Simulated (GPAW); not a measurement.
## Optical spectrum of RbBr, level by level

Settings are changed, step by step, from a base run on RbBr. The cell comes from an older database entry, whose edges can differ from later determinations, mostly by under a per cent.

Method: DFT, PBE, plane-wave PAW (GPAW data sets), scalar-relativistic, RPA, optical limit, in GPAW 26.7.0.

The database entry behind the starting cell differs from later determinations by our own check (about 0.5 % short), so it need not match the best structure at ambient conditions.

## 1. The starting structure

It takes space group Fm-3m (No. 225, cubic). The conventional cell has a = 6.854 Å, b = 6.854 Å, c = 6.854 Å, α = 90.00°, β = 90.00°, γ = 90.00°. Nearest to Rb lie 6 Br at 3.43 Å. Nearest to Br lie 6 Rb at 3.43 Å. Farther neighbours and most contacts between anions are not listed.

Coordinates:

```cif
data_structure
_symmetry_space_group_name_H-M 'P 1'
_symmetry_Int_Tables_number 1
_cell_length_a 4.8465
_cell_length_b 4.8465
_cell_length_c 4.8465
_cell_angle_alpha 60.000
_cell_angle_beta 60.000
_cell_angle_gamma 60.000
_cell_volume 80.50
loop_
_atom_site_label
_atom_site_type_symbol
_atom_site_fract_x
_atom_site_fract_y
_atom_site_fract_z
_atom_site_occupancy
Rb1 Rb 0.00000 0.00000 0.00000 1
Br2 Br 0.50000 0.50000 0.50000 1
```

## 2. Ground state

The self-consistent density comes first; it also tells whether there is a gap, which decides the occupations and the need for a Drude term.

This step: DFT, PBE, plane-wave PAW (GPAW data sets), scalar-relativistic, ground state (GPAW 26.7.0).

gs.py reads:

```python
from ase import Atoms
from ase.dft.bandgap import bandgap
from gpaw import GPAW, PW, FermiDirac

atoms = Atoms(['Rb', 'Br'],
              cell=[[0.000000000000, 3.427000000000, 3.427000000000],
                    [3.427000000000, 0.000000000000, 3.427000000000],
                    [3.427000000000, 3.427000000000, 0.000000000000]],
              scaled_positions=[[0.000000000000, 0.000000000000, 0.000000000000],
                                [0.500000000000, 0.500000000000, 0.500000000000]],
              pbc=[True, True, True])
atoms.calc = GPAW(mode=PW(500), xc='PBE', kpts={'size': (6, 6, 6), 'gamma': True},
                  occupations=FermiDirac(0.05), maxiter=150, txt='gs.txt')
print('energy (eV)', atoms.get_potential_energy())
print('Fermi level (eV)', atoms.calc.get_fermi_level())
print('valence electrons', atoms.calc.get_number_of_electrons())
print('gap (eV)', bandgap(atoms.calc, output=None)[0])
print('direct gap (eV)', bandgap(atoms.calc, direct=True, output=None)[0])
atoms.calc.write('gs.gpw')
```

On the command line:

```console
OMP_NUM_THREADS=1 python gs.py
```

Numbers of over 12 decimals in the logs are rounded to 6 here.

What it wrote:

```text
__  _  _
 | _ |_)|_||  |
 |__||  | ||/\| - 26.7.0

Versions:
  Python: 3.12.14
  ASE:    3.29.0
  Numpy:  2.5.5
  Scipy:  1.18.1
  Libxc:  7.0.0

Input parameters:
  mode=PW(ecut=500.0),
  kpts=MonkhorstPack(size=(6, 6, 6), gamma=True),
  maxiter=150,
  occupations=Occupations(name='fermi-dirac', width=0.05, fixmagmom=False),
  xc=XC(name='PBE')

Diagonalizing LCAO Hamiltonian
Converting LCAO to pw mode

[...]
|          1 |       -12.251 |     2.000 |
|          2 |        -8.578 |     2.000 |
[...]
|          7 |        -0.082 |     2.000 |
|          8 |         4.285 |     0.000 |

Gap: 4.368 eV
Transition (v -> c):
  (s=0, k=0, n=7, [0.00, 0.00, 0.00]) -> (s=0, k=0, n=8, [0.00, 0.00, 0.00])
No difference between direct/indirect transitions

--- standard output ---
energy (eV) -6.049060
Fermi level (eV) 1.657149
valence electrons 16.0
gap (eV) 4.367743
direct gap (eV) 4.367743
[key lines of the parts left out:]
Converged in 8 steps
Free energy:      -6.049060
dipole moment: (-26.243255, -26.243255, -26.243255)  # |e|*Ang
```

Elapsed: 4.5 s, on 1 thread of Arm Neoverse V2, shared host; peak memory 0.15 GiB.

This step gave:

```
energy                 : -6.049 eV
Fermi energy           : 1.657 eV
gap on the k-mesh      : 4.368 eV
direct gap on the mesh : 4.368 eV
electrons              : 16
```

There is a gap, 4.37 eV on this mesh (points off the mesh can give less), so no carriers' term is needed.

## 3. Bands for the response

At the fixed density, many empty bands are solved on the mesh of the response, since the spectrum sums over them.

This step: DFT, PBE, plane-wave PAW (GPAW data sets), scalar-relativistic, bands at fixed density (GPAW 26.7.0).

nscf.py reads:

```python
from ase.dft.bandgap import bandgap
from gpaw import GPAW, FermiDirac

calc = GPAW('gs.gpw').fixed_density(kpts={'size': (9, 9, 9), 'gamma': True}, nbands=53, convergence={'bands': 47},
                                    occupations=FermiDirac(0.001), txt='nscf.txt')
print('gap (eV)', bandgap(calc, output=None)[0])
print('direct gap (eV)', bandgap(calc, direct=True, output=None)[0])
print('top band over the Fermi level (eV)', min(calc.get_eigenvalues(kpt=k)[46] for k in range(len(calc.get_ibz_k_points()))) - calc.get_fermi_level())
calc.write('full.gpw', mode='all')
```

On the command line:

```console
OMP_NUM_THREADS=1 python nscf.py
```

What it wrote:

```text
Diagonalizing LCAO Hamiltonian
Converting LCAO to pw mode
convergence criteria:
- Maximum integral of absolute [eigenst]ate change: 4e-08 eV^2 / valence electron
maximum number of iterations: 150

SCF iterations
|iter     |      energy | eigst |  dens |
|iter:   1||             | +3.87 |       |
|iter:   2||             | +2.53 |       |
|iter:   3||             | +1.48 |       |
[...]
|iter:  11||             | -6.59 |       |
|iter:  12||             | -7.28 |       |
|iter:  13||             | -7.63c|       |
SCF steps: 13
  __  _  _
 | _ |_)|_||  |
 |__||  | ||/\| - 26.7.0

Versions:
  Python: 3.12.14
  ASE:    3.29.0
  Numpy:  2.5.5
  Scipy:  1.18.1
  Libxc:  7.0.0

Input parameters:
  mode=PW(ecut=500.0),
  convergence={'bands': 47},
  gpts=array([25, 25, 25]),
  kpts=MonkhorstPack(size=(9, 9, 9), gamma=True),
  maxiter=150,
  nbands=53,
  occupations=Occupations(name='fermi-dirac', width=0.001, fixmagmom=False),
  parallel={},
  xc=XC(name='PBE')

--- standard output ---
gap (eV) 4.367743
direct gap (eV) 4.367743
top band over the Fermi level (eV) 30.431814
```

Elapsed: 60 s, on 1 thread; peak memory 0.22 GiB.

## 4. Dielectric function, RPA

Local fields let the induced charge screen the field inside the cell, which as a rule lowers ε, most along directions where the density is uneven.

This step: DFT, PBE, plane-wave PAW (GPAW data sets), scalar-relativistic, RPA, optical limit (GPAW 26.7.0).

df.py reads:

```python
from gpaw.response.df import DielectricFunction

df = DielectricFunction('full.gpw', frequencies={'type': 'nonlinear', 'domega0': 0.03, 'omega2': 8},
                        ecut=60,
                        eta=0.15,
                        nbands=47,
                        txt='df.txt')
for direction in ['x']:
    df.get_dielectric_function(xc='RPA', direction=direction, filename=f'df_{direction}.csv')
```

On the command line:

```console
OMP_NUM_THREADS=1 python df.py
```

What it wrote:

```text
Using integrator: PointIntegrator
NonLinearFrequencyDescriptor(from 0.000 to 59.990 eV, 488 points)
Nonperiodic BCs:  [False False False]
Using integrator: PointIntegrator
NonLinearFrequencyDescriptor(from 0.000 to 59.990 eV, 488 points)
Nonperiodic BCs:  [False False False]

Calculating chi0 body with:
    Ground state adapter containing:
    Number of spins: 1
    Number of kpoints: 729
    Number of irreducible kpoints: 35
    Number of completely occupied states: 8
    Number of partially occupied states: 8

    Linear response parametrization:
    q_c: [0.0, 0.0, 0.0]
[...]
Calculating chi0 optical extensions with:
    Ground state adapter containing:
    Number of spins: 1
    Number of kpoints: 729
    Number of irreducible kpoints: 35
    Number of completely occupied states: 8
    Number of partially occupied states: 8

    Linear response parametrization:
    Number of frequency points: 488
    Planewave cutoff: 60.0
    Number of bands: 47
    Number of planewaves: 65
    Broadening (eta): 0.15
Integrating chi0 head and wings.

Symmetries of q_c:
    Direct symmetries (Uq -> q): 48
    Indirect symmetries (TUq -> q): 0
In total 48 allowed symmetries.

35 groups of equivalent kpoints. 95.198903% reduction.

Integral kind: spectral function wings
```

The job ended after 8.3 s (1 thread; peak memory 0.3 GiB).

Read-outs, printed or worked out from the files:

- electronic dielectric constant ε∞, mean over x, y and z (by symmetry where fewer were run): 2.352
- main peak of Im epsilon, first axis: 7.252 eV

Values under the direct gap are tails of Lorentzian lines. The Im ε, E ∥ x by photon energy; read off at these points:

| photon energy (eV) | Im ε, E ∥ x |
| --- | --- |
| 0.00 | 0 |
| 0.50 | 0.00267 |
| 1.00 | 0.00552 |
| 1.50 | 0.00875 |
| 2.00 | 0.0127 |
| 2.50 | 0.0178 |
| 3.00 | 0.0253 |
| 3.50 | 0.0381 |
| 4.00 | 0.0697 |
| 4.50 | 0.228 |
| 5.00 | 0.425 |
| 5.50 | 0.805 |
| 6.00 | 1.26 |
| 6.50 | 1.45 |
| 7.00 | 2.10 |
| 7.27 | 2.81 |
| 7.50 | 2.07 |
| 8.00 | 1.28 |
| 8.50 | 1.19 |
| 9.00 | 1.95 |
| 9.50 | 2.36 |
| 9.82 | 2.70 |
| 10.00 | 2.42 |
| 10.50 | 1.86 |
| 11.00 | 1.24 |
| 11.50 | 0.952 |
| 12.00 | 0.767 |
| 12.50 | 0.805 |
| 13.00 | 0.574 |
| 13.50 | 0.350 |
| 14.00 | 0.386 |
| 14.50 | 0.701 |
| 15.00 | 1.02 |
| 15.50 | 1.19 |
| 15.93 | 1.51 |
| 16.00 | 1.48 |
| 16.50 | 1.06 |
| 17.00 | 0.873 |
| 17.50 | 0.898 |
| 18.00 | 0.976 |
| 18.50 | 0.950 |
| 19.00 | 0.721 |
| 19.50 | 0.719 |
| 20.00 | 0.824 |
| 20.50 | 0.721 |
| 21.00 | 0.729 |
| 21.35 | 0.977 |
| 21.50 | 0.928 |

## 5. ALDA kernel

ALDA on top of RPA lets exchange and correlation respond too.

This step: DFT, PBE, plane-wave PAW (GPAW data sets), scalar-relativistic, linear-response TDDFT with the ALDA kernel, optical limit (GPAW 26.7.0).

Changes to df.py since step 4:

```diff
@@ -8,2 +8,2 @@
 for direction in ['x']:
-    df.get_dielectric_function(xc='RPA', direction=direction, filename=f'df_{direction}.csv')
+    df.get_dielectric_function(xc='ALDA', direction=direction, filename=f'df_{direction}.csv')
```

On the command line:

```console
OMP_NUM_THREADS=1 python df.py
```

What it wrote:

```text
Using integrator: PointIntegrator
NonLinearFrequencyDescriptor(from 0.000 to 59.990 eV, 488 points)
Nonperiodic BCs:  [False False False]
Using integrator: PointIntegrator
NonLinearFrequencyDescriptor(from 0.000 to 59.990 eV, 488 points)
Nonperiodic BCs:  [False False False]

Calculating chi0 body with:
    Ground state adapter containing:
    Number of spins: 1
    Number of kpoints: 729
    Number of irreducible kpoints: 35
    Number of completely occupied states: 8
    Number of partially occupied states: 8

    Linear response parametrization:
    q_c: [0.0, 0.0, 0.0]
[...]
Calculating chi0 optical extensions with:
    Ground state adapter containing:
    Number of spins: 1
    Number of kpoints: 729
    Number of irreducible kpoints: 35
    Number of completely occupied states: 8
    Number of partially occupied states: 8

    Linear response parametrization:
    Number of frequency points: 488
    Planewave cutoff: 60.0
    Number of bands: 47
    Number of planewaves: 65
    Broadening (eta): 0.15
Integrating chi0 head and wings.

Symmetries of q_c:
    Direct symmetries (Uq -> q): 48
    Indirect symmetries (TUq -> q): 0
In total 48 allowed symmetries.

35 groups of equivalent kpoints. 95.198903% reduction.

Integral kind: spectral function wings
```

Wall time 11 s (1 thread); peak memory 0.87 GiB.

This step gave:

```
electronic dielectric constant ε∞, mean over x, y and z (by symmetry where fewer were run) : 2.526
main peak of Im epsilon, first axis                                                        : 7.148 eV
```

The runs together. Table of Im ε by photon energy; read off at these points:

| photon energy (eV) | base run | ALDA kernel |
| --- | --- | --- |
| 0.00 | 0 | 0 |
| 0.50 | 0.00267 | 0.00333 |
| 1.00 | 0.00552 | 0.00690 |
| 1.50 | 0.00875 | 0.0110 |
| 2.00 | 0.0127 | 0.0160 |
| 2.50 | 0.0178 | 0.0227 |
| 3.00 | 0.0253 | 0.0327 |
| 3.50 | 0.0381 | 0.0501 |
| 4.00 | 0.0697 | 0.0940 |
| 4.50 | 0.228 | 0.321 |
| 5.00 | 0.425 | 0.613 |
| 5.50 | 0.805 | 1.16 |
| 6.00 | 1.26 | 1.95 |
| 6.50 | 1.45 | 2.12 |
| 7.00 | 2.10 | 2.77 |
| 7.15 | 2.57 | 3.09 |
| 7.27 | 2.81 | 2.70 |
| 7.50 | 2.07 | 1.94 |
| 8.00 | 1.28 | 1.20 |
| 8.50 | 1.19 | 1.39 |
| 9.00 | 1.95 | 2.60 |
| 9.35 | 2.45 | 2.92 |
| 9.50 | 2.36 | 2.66 |
| 9.82 | 2.70 | 2.83 |
| 10.00 | 2.42 | 2.32 |
| 10.50 | 1.86 | 1.55 |
| 11.00 | 1.24 | 1.01 |
| 11.50 | 0.952 | 0.785 |
| 12.00 | 0.767 | 0.709 |
| 12.50 | 0.805 | 0.814 |
| 13.00 | 0.574 | 0.557 |
| 13.50 | 0.350 | 0.372 |
| 14.00 | 0.386 | 0.481 |
| 14.50 | 0.701 | 0.968 |
| 15.00 | 1.02 | 1.39 |
| 15.50 | 1.19 | 1.63 |
| 15.93 | 1.51 | 1.48 |
| 16.00 | 1.48 | 1.39 |
| 16.50 | 1.06 | 0.871 |
| 17.00 | 0.873 | 0.825 |
| 17.50 | 0.898 | 0.916 |
| 18.00 | 0.976 | 1.04 |
| 18.50 | 0.950 | 1.01 |
| 19.00 | 0.721 | 0.754 |
| 19.50 | 0.719 | 0.812 |
| 20.00 | 0.824 | 0.954 |
| 20.50 | 0.721 | 0.738 |
| 21.00 | 0.729 | 0.877 |
| 21.35 | 0.977 | 1.09 |
| 21.50 | 0.928 | 0.973 |

ε∞ goes from 2.35 to 2.53 and the main peak goes from 7.25 to 7.15 eV, at about the same cost with the bands' step included (this step alone took 11 s, against 8.3 s).

## 6. Results

```
electronic dielectric constant ε∞, mean over x, y and z (by symmetry where fewer were run) (RPA) : 2.35
main peak of Im epsilon, first axis                                                              : 7.25 eV
```

ε∞ moves in “ALDA kernel” (+7 %). On the mesh the gap is 4.37 eV and the least direct gap 4.37 eV. In the base spectrum excitons and phonon-assisted transitions are missing; PBE gaps are as a rule too small, which pulls the onset down and ε∞ up. The sum runs over mesh points, so small or evenly spaced maxima can still be ripples of the mesh.

[Machine, clock and banner lines and Python warnings are left out of the logs.]

[Logs are printed without paths, hosts, clocks, repeated set-up lines and the standing remarks that a program may print on its own settings, such as how far it seeks lower states.]

[Hosts, paths, dates, database ids (printed as entryN), source tags and the programs' standing remarks are cut or masked in the printed files.]
